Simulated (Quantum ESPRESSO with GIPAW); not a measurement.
# Solid-state NMR of SiO2 (Quartz) by GIPAW

Aim: the magnetic shielding of every site in SiO2 (Quartz).

Program: Quantum ESPRESSO with GIPAW 8.0dev (patched build). Level of theory: DFT, PBE, plane-wave PAW (pslibrary 1.0.0 recipes), scalar-relativistic, GIPAW; a patched development version of the program. Results are calculated unless marked as measured.

### Step 1. Starting point

It takes space group P3_121 (No. 152, trigonal). Conventional cell: a = 4.916 Å, b = 4.916 Å, c = 5.409 Å, α = 90.00°, β = 90.00°, γ = 120.00°. Nearest to Si lie 4 O at 1.62 to 1.63 Å. Nearest to O lie 2 Si at 1.62 to 1.63 Å. Farther neighbours and most contacts between anions are not listed.

The cell is an entry of the Crystallography Open Database.

This structure had its atoms relaxed beforehand (DFT, PBE, plane-wave PAW (pslibrary 1.0.0 recipes), Quantum ESPRESSO with GIPAW), starting from the database entry, since shieldings follow bond lengths closely.

### Step 2. Self-consistent run

GIPAW is a response on top of the ground state, so the wavefunctions come first. Their errors pass straight into the induced current, hence the tight threshold. No empty states are asked for: the response is solved without them. The mesh has a spacing of 0.50 Å⁻¹ at most. The PAW files were made with ld1.x from the pslibrary 1.0.0 recipes, with GIPAW reconstruction switched on.

File run_scf.py:

```python
from ase import Atoms
from ase.calculators.espresso import Espresso, EspressoProfile

atoms = Atoms(
    ['Si', 'Si', 'Si', 'O', 'O', 'O', 'O', 'O', 'O'],
    cell=[
        [4.91580000, 0.00000000, 0.00000000],
        [-2.45790000, 4.25720768, 0.00000000],
        [0.00000000, 0.00000000, 5.40910000],
    ],
    scaled_positions=[
        [0.46543792, 0.46543792, 0.00000000],
        [-0.00000000, 0.53456208, 0.66666667],
        [0.53456208, -0.00000000, 0.33333333],
        [0.86435432, 0.27461900, 0.44603402],
        [0.72538100, 0.58973533, 0.77936736],
        [0.41026467, 0.13564568, 0.11270069],
        [0.27461900, 0.86435432, 0.55396598],
        [0.58973533, 0.72538100, 0.22063264],
        [0.13564568, 0.41026467, 0.88729931],
    ],
    pbc=True,
)
atoms.calc = Espresso(
    profile=EspressoProfile(command='mpirun -np 4 pw.x -nk 4', pseudo_dir='./'),
    pseudopotentials={
        'Si': 'Si.pbe-n-kjpaw_psl.1.0.0-gipaw.UPF',
        'O': 'O.pbe-n-kjpaw_psl.1.0.0-gipaw.UPF',
    },
    input_data={
        'control': {'calculation': 'scf', 'prefix': 'x', 'outdir': './tmp/'},
        'system': {'ecutwfc': 55, 'ecutrho': 330, 'nbnd': 24},
        'electrons': {'conv_thr': 1.0e-10, 'mixing_beta': 0.7, 'electron_maxstep': 100},
    },
    kpts=(3, 3, 3),
    koffset=(0, 0, 0),
)
print('energy', atoms.get_potential_energy(), 'eV')
```

ASE writes espresso.pwi from it and starts pw.x, whose log goes to espresso.pwo.

File espresso.pwi:

```
&CONTROL
   calculation      = 'scf'
   outdir           = './tmp/'
   prefix           = 'x'
   pseudo_dir       = './'
/
&SYSTEM
   nbnd             = 24
   ecutwfc          = 55
   ecutrho          = 330
   ntyp             = 2
   nat              = 9
   ibrav            = 0
/
&ELECTRONS
   electron_maxstep = 100
   conv_thr         = 1e-10
   mixing_beta      = 0.7
/
&IONS
/
&CELL
/
&FCP
/
&RISM
/
ATOMIC_SPECIES
Si 28.085 Si.pbe-n-kjpaw_psl.1.0.0-gipaw.UPF
O 15.999 O.pbe-n-kjpaw_psl.1.0.0-gipaw.UPF

K_POINTS automatic
3 3 3  0 0 0

CELL_PARAMETERS angstrom
4.91580000000000 0.00000000000000 0.00000000000000
-2.45790000000000 4.25720768000000 0.00000000000000
0.00000000000000 0.00000000000000 5.40910000000000

ATOMIC_POSITIONS angstrom
Si 1.1439998636 1.9814658876 0.0000000000  
Si -1.3139001364 2.2757417924 3.6060666847  
Si 2.6278002729 0.0000000000 1.8030333153  
O 3.5740069262 1.1691101159 2.4126426176  
O 2.1163174522 2.5106257760 4.2156759870  
O 1.6833755479 0.5774718307 0.6096093023  
O -0.7745244029 3.6797358493 2.9964573824  
O 1.1161069753 3.0880975641 1.1934240130  
O -0.3415824986 1.7465819040 4.7994906977
```

Run with:

```bash
> python run_scf.py
```

Output:

```text
Warning: card &CELL ignored
Warning: card &FCP ignored
Warning: card &RISM ignored

     using ibrav=0 with symmetry is DISCOURAGED, use correct ibrav instead

     bravais-lattice index     =            0
     lattice parameter (alat)  =       9.2895  a.u.
     unit-cell volume          =     763.9073 (a.u.)^3
     number of atoms/cell      =            9
     number of atomic types    =            2
     number of electrons       =        48.00
     number of Kohn-Sham states=           24
     kinetic-energy cutoff     =      55.0000  Ry
     charge density cutoff     =     330.0000  Ry
     scf convergence threshold =      1.0E-10
     mixing beta               =       0.7000
     number of iterations used =            8  plain     mixing
     Exchange-correlation= SLA-PW-PBX-PBC
                           (   1   4   3   4   0   0   0)
[...]
Si                4.00    28.08500     Si( 1.00)
     O                 6.00    15.99900     O ( 1.00)

      6 Sym. Ops. (no inversion) found ( 4 have fractional translation)
[...]
number of k points=     7
[...]
Dense  grid:    77219 G-vectors     FFT dimensions: (  54,  54,  60)

     Smooth grid:    41989 G-vectors     FFT dimensions: (  45,  45,  54)

     Check: negative core charge=   -0.000003

     Initial potential from superposition of free atoms

     starting charge      47.9983, renormalised to      48.0000
     Starting wfcs are   36 randomized atomic wfcs

     Self-consistent Calculation

     iteration #  1     ecut=    55.00 Ry     beta= 0.70
     Davidson diagonalization with overlap
     ethr =  1.00E-02,  avg # of iterations =  2.0

     total energy              =    -389.06803135 Ry
     estimated scf accuracy    <       2.88531937 Ry

     iteration #  2     ecut=    55.00 Ry     beta= 0.70
     Davidson diagonalization with overlap
     ethr =  6.01E-03,  avg # of iterations =  6.6

     total energy              =    -390.89828560 Ry
     estimated scf accuracy    <       1.02138958 Ry

     iteration #  3     ecut=    55.00 Ry     beta= 0.70
     Davidson diagonalization with overlap
     ethr =  2.13E-03,  avg # of iterations =  2.4

     total energy              =    -390.87115259 Ry
     estimated scf accuracy    <       0.31210509 Ry

[...]
total energy              =    -391.13747988 Ry
[...]
iteration # 27     ecut=    55.00 Ry     beta= 0.70
     Davidson diagonalization with overlap
     ethr =  7.08E-12,  avg # of iterations =  1.6

     total energy              =    -391.13747987 Ry
     estimated scf accuracy    <          6.8E-09 Ry

     iteration # 28     ecut=    55.00 Ry     beta= 0.70
     Davidson diagonalization with overlap
     ethr =  7.08E-12,  avg # of iterations =  5.6

     End of self-consistent calculation
     [one-electron energies left out]

!    total energy              =    -391.13747988 Ry
     total all-electron energy =     -2644.256398 Ry
     estimated scf accuracy    <          1.3E-11 Ry

     The total energy is the sum of the following terms:
     one-electron contribution =     -98.33619452 Ry
     hartree contribution      =      76.64235110 Ry
     xc contribution           =     -64.47692912 Ry
     ewald contribution        =    -140.83004574 Ry
     one-center paw contrib.   =    -164.13666159 Ry

     convergence has been achieved in  28 iterations
[...]
JOB DONE.
```

Run time: 46 s. Hardware: 4 MPI ranks of Arm Neoverse V1, shared host; peak memory 0.66 GiB; 3 min of CPU time.

It converged in 28 cycles to an estimated accuracy of 1e-11 Ry, on 7 irreducible k-points.

### Step 3. Shieldings

The job finds the current that a weak uniform field induces (applied as a long wave, q_gipaw) and the field that this current makes at each nucleus. On atoms with p or d valence electrons much of the paramagnetic part arises close to the nucleus, where the PAW partial waves rebuild the true states. pawproj makes the reconstruction use the PAW data sets' own projectors.

File nmr.in:

```
&inputgipaw
  job = 'nmr'
  prefix = 'x'
  tmp_dir = './tmp/'
  restart_mode = 'from_scratch'
  verbosity = 'low'
  q_gipaw = 0.01
  spline_ps = .true.
  conv_threshold = 1.0d-11
  use_nmr_macroscopic_shape = .false.
  pawproj(1) = .true.
  pawproj(2) = .true.
/
```

Run with:

```bash
> mpirun -np 4 gipaw.x -in nmr.in > nmr.out
```

Output:

```text
[banner, memory and clock lines left out]
[a note of our patched build left out]

     Parallelizing q-star over 1 images

     IMPORTANT: XC functional enforced from input :
     Exchange-correlation= PBE
                           (   1   4   3   4   0   0   0)
     Any further DFT definition will be discarded
     Please, verify this is what you really want

     Check: negative core charge=   -0.000003
[...]
WARNING: some symmetry operations do not permute x, y and z, so the susceptibility and the shape term are
     wrong: all shieldings move alike (in wurtzite BN nosym gave 13 and 6 ppm more at 3 and 6 points an axis).
     Run pw.x with nosym, and raise the mesh until the susceptibility stays

     alpha_pv=     38.6404 eV

     spline_ps is .false., expect some extrapolation errors

     q-space interpolation up to    66.00 Rydberg

     GIPAW job: nmr
     NMR macroscopic correction: no
[...]
Computing the magnetic susceptibility     isolve=0    ethr=  0.1000E-10
     Starting from scratch
     k-point #    1 of     7      pool #  1    cpu time:       1.1
[...]
End of magnetic susceptibility calculation

     f-sum rule (1st term):
           -45.2445          0.0000          0.0000
             0.0000        -45.2445         -0.0000
             0.0000         -0.0000        -45.2410

     f-sum rule (2nd term):
            -1.0379          0.0000          0.0000
             0.0000         -1.0379         -0.0000
             0.0000         -0.0000         -1.0361

     f-sum rule (should be   -46.2735):
           -46.2824          0.0000          0.0000
             0.0000        -46.2824         -0.0000
             0.0000         -0.0000        -46.2771

[... susceptibilities left out ...]
     Contributions to the NMR chemical shifts: -------------------------------

     Macroscopic shape contribution in ppm:                    0.00
             0.0000          0.0000          0.0000
             0.0000          0.0000          0.0000
             0.0000          0.0000          0.0000

     Core contribution in ppm:

     Atom  1  Si  pos: (  0.232719  0.403081  0.000000)  core sigma:         837.79
     Atom  2  Si  pos: ( -0.267281  0.462944  0.733567)  core sigma:         837.79
     Atom  3  Si  pos: (  0.534562  0.000000  0.366783)  core sigma:         837.79
     Atom  4  O   pos: (  0.727045  0.237827  0.490793)  core sigma:         271.07
     Atom  5  O   pos: (  0.430513  0.510726  0.857577)  core sigma:         271.07
     Atom  6  O   pos: (  0.342442  0.117473  0.124010)  core sigma:         271.07
     Atom  7  O   pos: ( -0.157558  0.748553  0.609556)  core sigma:         271.07
     Atom  8  O   pos: (  0.227045  0.628198  0.242773)  core sigma:         271.07
     Atom  9  O   pos: ( -0.069487  0.355300  0.976340)  core sigma:         271.07

     Bare contribution in ppm:

     Atom  1  Si  pos: (  0.232719  0.403081  0.000000)  bare sigma:         -27.14
[...]
Atom  2  Si  pos: ( -0.267281  0.462944  0.733567)  bare sigma:         -27.14
[...]
Atom  3  Si  pos: (  0.534562  0.000000  0.366783)  bare sigma:         -27.14
[...]
Atom  4  O   pos: (  0.727045  0.237827  0.490793)  bare sigma:          58.19
[...]
Atom  5  O   pos: (  0.430513  0.510726  0.857577)  bare sigma:          58.19
[...]
Atom  6  O   pos: (  0.342442  0.117473  0.124010)  bare sigma:          58.19
[...]
Atom  7  O   pos: ( -0.157558  0.748553  0.609556)  bare sigma:          58.19
[...]
Atom  8  O   pos: (  0.227045  0.628198  0.242773)  bare sigma:          58.19
[...]
Atom  9  O   pos: ( -0.069487  0.355300  0.976340)  bare sigma:          58.19
[...]
Diamagnetic contribution in ppm:

     Atom  1  Si  pos: (  0.232719  0.403081  0.000000)  dia sigma:           1.93
[...]
Atom  2  Si  pos: ( -0.267281  0.462944  0.733567)  dia sigma:           1.93
[...]
Atom  3  Si  pos: (  0.534562  0.000000  0.366783)  dia sigma:           1.93
[...]
Atom  4  O   pos: (  0.727045  0.237827  0.490793)  dia sigma:          18.27
[...]
Atom  5  O   pos: (  0.430513  0.510726  0.857577)  dia sigma:          18.27
[...]
Atom  6  O   pos: (  0.342442  0.117473  0.124010)  dia sigma:          18.27
[...]
Atom  7  O   pos: ( -0.157558  0.748553  0.609556)  dia sigma:          18.27
[...]
Atom  8  O   pos: (  0.227045  0.628198  0.242773)  dia sigma:          18.27
[...]
Atom  9  O   pos: ( -0.069487  0.355300  0.976340)  dia sigma:          18.27
[...]
Paramagnetic contribution in ppm:

     Atom  1  Si  pos: (  0.232719  0.403081  0.000000)  para sigma:        -381.84
[...]
Atom  2  Si  pos: ( -0.267281  0.462944  0.733567)  para sigma:        -381.84
[...]
Atom  3  Si  pos: (  0.534562  0.000000  0.366783)  para sigma:        -381.84
[...]
Atom  4  O   pos: (  0.727045  0.237827  0.490793)  para sigma:          62.02
[...]
Atom  5  O   pos: (  0.430513  0.510726  0.857577)  para sigma:          62.02
[...]
Atom  6  O   pos: (  0.342442  0.117473  0.124010)  para sigma:          62.02
[...]
Atom  7  O   pos: ( -0.157558  0.748553  0.609556)  para sigma:          62.02
[...]
Atom  8  O   pos: (  0.227045  0.628198  0.242773)  para sigma:          62.02
[...]
Atom  9  O   pos: ( -0.069487  0.355300  0.976340)  para sigma:          62.02
[...]
Paramagnetic US occ-occ contribution in ppm:

     Atom  1  Si  pos: (  0.232719  0.403081  0.000000)  para_oo sigma:          -3.40
[...]
Atom  2  Si  pos: ( -0.267281  0.462944  0.733567)  para_oo sigma:          -3.40
[...]
Atom  3  Si  pos: (  0.534562  0.000000  0.366783)  para_oo sigma:          -3.40
[...]
Atom  4  O   pos: (  0.727045  0.237827  0.490793)  para_oo sigma:          -2.11
[...]
Atom  5  O   pos: (  0.430513  0.510726  0.857577)  para_oo sigma:          -2.11
[...]
Atom  6  O   pos: (  0.342442  0.117473  0.124010)  para_oo sigma:          -2.11
[...]
Atom  7  O   pos: ( -0.157558  0.748553  0.609556)  para_oo sigma:          -2.11
[...]
Atom  8  O   pos: (  0.227045  0.628198  0.242773)  para_oo sigma:          -2.11
[...]
Atom  9  O   pos: ( -0.069487  0.355300  0.976340)  para_oo sigma:          -2.11
[...]
Paramagnetic US L_R Q_R contribution in ppm:

     Atom  1  Si  pos: (  0.232719  0.403081  0.000000)  para_lq sigma:           1.12
[...]
Atom  2  Si  pos: ( -0.267281  0.462944  0.733567)  para_lq sigma:           1.12
[...]
Atom  3  Si  pos: (  0.534562  0.000000  0.366783)  para_lq sigma:           1.12
[...]
Atom  4  O   pos: (  0.727045  0.237827  0.490793)  para_lq sigma:        -202.62
[...]
Atom  5  O   pos: (  0.430513  0.510726  0.857577)  para_lq sigma:        -202.62
[...]
Atom  6  O   pos: (  0.342442  0.117473  0.124010)  para_lq sigma:        -202.62
[...]
Atom  7  O   pos: ( -0.157558  0.748553  0.609556)  para_lq sigma:        -202.62
[...]
Atom  8  O   pos: (  0.227045  0.628198  0.242773)  para_lq sigma:        -202.62
[...]
Atom  9  O   pos: ( -0.069487  0.355300  0.976340)  para_lq sigma:        -202.62
[...]
Total NMR chemical shifts in ppm: ---------------------------------------
     (adopting the Simpson convention for anisotropy and asymmetry)-----------

     Atom  1  Si  pos: (  0.232719  0.403081  0.000000)  Total sigma:         428.46
           430.0277         -0.3715         -7.7327
            -0.3715        429.5987          4.4645
            13.1032         -7.5652        425.7502

     Si      1    anisotropy:     -6.44    eta:    0.5687
[...]
Atom  2  Si  pos: ( -0.267281  0.462944  0.733567)  Total sigma:         428.46
[... its tensor is left out ...]
     Atom  3  Si  pos: (  0.534562  0.000000  0.366783)  Total sigma:         428.46
[... its tensor is left out ...]
     Atom  4  O   pos: (  0.727045  0.237827  0.490793)  Total sigma:         204.83
           190.1899         19.8210         13.0410
            21.1343        217.9019         31.1126
            11.8707         31.6245        206.4012

     O       4    anisotropy:     72.27    eta:    0.1391
[...]
Atom  5  O   pos: (  0.430513  0.510726  0.857577)  Total sigma:         204.83
[... its tensor is left out ...]
     Atom  6  O   pos: (  0.342442  0.117473  0.124010)  Total sigma:         204.83
[... its tensor is left out ...]
     Atom  7  O   pos: ( -0.157558  0.748553  0.609556)  Total sigma:         204.83
[... its tensor is left out ...]
     Atom  8  O   pos: (  0.227045  0.628198  0.242773)  Total sigma:         204.83
[... its tensor is left out ...]
     Atom  9  O   pos: ( -0.069487  0.355300  0.976340)  Total sigma:         204.83
[... its tensor is left out ...]
```

Wall time 2.9 min (4 MPI ranks); peak memory 0.41 GiB.

The f-sum rule is met to 0.0089 of 46.3 (0.02 %). Converged shieldings require that this miss be small, but a small miss does not prove them. gipaw.x warns that with these symmetry operations the susceptibility and the shape term are unreliable; the other terms are not touched.

From the symmetric part of each tensor, with principal values σ11 ≤ σ22 ≤ σ33: σ_iso is their mean, the span is σ33 − σ11 and the skew 3(σ_iso − σ22)/span. (gipaw.x prints an anisotropy in another convention.)

```csv
site,atom no.,atoms in cell,σ_iso (ppm),span (ppm),skew
Si,1,3,428.5,7.7,-0.36
O,4,6,204.8,75.6,0.82
```

The macroscopic shape term is switched off. For a spherical sample the valence susceptibility of this run would add about 8 ppm to every site, a rough estimate, since the susceptibility converges slowly and lacks part of the PAW terms, above all in hexagonal and trigonal cells. Differences within the crystal don't depend on it, but shieldings of different compounds can't be compared to better than a few ppm without it.

In this run the largest span is that of O (site symmetry 1), with principal values 177.4, 184.1 and 253.0 ppm.

How the isotropic values are made up (ppm). The core part is that of the free atom's core; bare is the current of the smooth valence states; the last two are what the PAW spheres add to the diamagnetic and the paramagnetic current:

```
site   core   bare  reconstruction, dia  reconstruction, para
  Si  837.8  -27.1                  1.9                -384.1
   O  271.1   58.2                 18.3                -142.7
```

17O also has a quadrupolar coupling here. It is not given: on PAW files the efg job of this gipaw.x leaves out the augmentation charge of neighbouring atoms and can miss by tens of per cent.

### Step 4. NMR parameters by site

Covalently bonded atoms count as neighbours within 1.18 times the sum of their radii. Otherwise a cation's neighbours lie within 1.2 times its shortest bond (1.3 for large cations, each anion's radius taken off where they differ), and an anion's are the cations that count it.

```
site  atom no.  atoms in cell            surroundings     bonds (Å)  σ_iso (ppm)
  Si         1              3                SiO4, Q4  1.62 to 1.63        428.5
   O         4              6  bridging Si-O-Si, 141°  1.62 to 1.63        204.8
```

### Step 5. What the settings change

Each row names what was changed: another mesh tests the sampling of the zone; another functional shows how far the paramagnetic term hangs on the exchange-correlation form; another cutoff tests the basis.

Changes of σ_iso (ppm) against the run above (PBE, cutoffs 55 and 330 Ry, mesh 3×3×3, 15 min). Times are CPU times of pw.x and gipaw.x together, on 4 MPI ranks of Arm Neoverse V1, shared host; on a shared host they are rough. A run is marked as doubtful where the f-sum miss passes 0.015 electrons, or that much for each three atoms in larger cells (with Tl, Pb, Hg, Bi or Sn a third of that, or a mesh spacing over 0.26 Å⁻¹), or where the susceptibility is unphysically large.

| run | CPU time | f-sum miss | Si | O |
| --- | --- | --- | --- | --- |
| mesh 4×4×3 | 20 min | 0.0032 | +0.0 | +0.9 |
| LDA | 13 min | 0.0092 | -17.5 | -14.7 |
| cutoffs 40 and 330 Ry (marked) | 9.6 min | 0.045 | -0.0 | -0.4 |

The largest move is -17.5 ppm, on Si, from LDA.

### Step 6. What came out

```
29Si shielding without shape term : 428.5 ppm
17O shielding without shape term  : 204.8 ppm
```

29Si has one site (SiO4, Q4), with isotropic shielding 428.5 ppm (shape term left out). A shift needs a reference, δ = σ_ref − σ, fixed on measured compounds; for 29Si of this kind at this level too few were at hand, or they scattered too widely about a line, so none is given. Going to mesh 4×4×3 changes no isotropic shielding by more than 0.87 ppm, so the main run is converged in that respect. A higher cutoff was not carried through on these files. The largest change with the functional is 17.5 ppm in absolute shielding; part of that drops out once each functional has its own reference line. This build of gipaw.x prints that it is not audited and that its numbers are no references by themselves. It also reports spline_ps as false although the input sets it; why was not traced.

[Banner, clock, file and message-heading lines were taken out of the pw.x and gipaw.x logs.]

[Logs are printed without paths, hosts, clocks, repeated set-up lines and the standing remarks that a program may print on its own settings, such as how far it seeks lower states.]

[Hosts, paths, dates, database ids (printed as entryN), source tags and the programs' standing remarks are cut or masked in the printed files.]

[Where no reference line passes its bar on scatter, no shift is given, so a measured shift of this compound may stand uncompared.]
